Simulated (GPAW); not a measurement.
All by GPAW, PBE, RPA, without spin-orbit coupling, without spin polarisation; meshes and broadenings differ.

Q: Order these by electronic dielectric constant ε∞ (mean of the axes), highest first.
A. BaO (Fm-3m), 20.8 Å³ an atom
B. KCl (Fm-3m), 31.2 Å³ an atom
C. MgO (Fm-3m), 9.4 Å³ an atom
D. KTaO3 (Pm-3m), 12.7 Å³ an atom

A: D (4.72), A (4.08), C (3.04), B (2.17).

For reference: KTaO3, ε∞ = 4.72 along the first axis, strongest peak along the first axis at 5.11 eV; BaO, ε∞ = 4.08 along the first axis, strongest peak along the first axis at 7.61 eV; KCl, ε∞ = 2.17 along the first axis, strongest peak along the first axis at 8.02 eV; MgO, ε∞ = 3.04 along the first axis, strongest peak along the first axis at 11.04 eV.

Measured cost of this study's runs, whether or not they are used above (GPAW, PBE), on shared hosts:

| run | formula | atoms | k-mesh | cutoff | local-field cutoff | hardware | runs | wall time |
| --- | --- | --- | --- | --- | --- | --- | --- | --- |
| SCF | KTaO3 | 5 | 6×6×6 | 550 eV | – | 1 thread of Arm Neoverse V1 | 1 | 23 s |
| states at fixed density | KTaO3 | 5 | 8×8×8 | 550 eV | – | 1 thread of Arm Neoverse V1 | 1 | 99 s |
| dielectric function | KTaO3 | 5 | 8×8×8 | 550 eV | 70 eV | 1 thread of Arm Neoverse V1 | 1 | 21 s |
| SCF | BaO | 2 | 7×7×7 | 500 eV | – | 1 thread of Arm Neoverse V1 | 6 | 6.8 to 12 s each |
| states at fixed density | BaO | 2 | 11×11×11 | 500 eV | – | 1 thread of Arm Neoverse V1 | 6 | 52 s to 1.9 min each |
| dielectric function | BaO | 2 | 11×11×11 | 500 eV | 50 eV | 1 thread of Arm Neoverse V1 | 1 | 8.9 s |
| dielectric function | KCl | 2 | 10×10×10 | 500 eV | 50 eV | 1 thread of Arm Neoverse V2 | 1 | 10 s |
| SCF | KCl | 2 | 6×6×6 | 500 eV | – | 1 thread of Arm Neoverse V2 | 5 | 7.7 to 8 s each |
| states at fixed density | KCl | 2 | 10×10×10 | 500 eV | – | 1 thread of Arm Neoverse V2 | 5 | 3.2 to 3.9 min each |
| SCF | MgO | 2 | 9×9×9 | 500 eV | – | 1 thread of Arm Neoverse V2 | 1 | 4 s |
| states at fixed density | MgO | 2 | 14×14×14 | 500 eV | – | 1 thread of Arm Neoverse V2 | 1 | 15 s |
| dielectric function | MgO | 2 | 14×14×14 | 500 eV | 60 eV | 1 thread of Arm Neoverse V2 | 1 | 4 s |
| SCF | KCl | 2 | 6×6×6 | 500 eV | – | 1 thread of Arm Neoverse V1 | 1 | 6 s |
| states at fixed density | KCl | 2 | 10×10×10 | 500 eV | – | 1 thread of Arm Neoverse V1 | 1 | 1.9 min |

Each time is that of one step. Some steps read the files of earlier runs, which need not all be listed here.
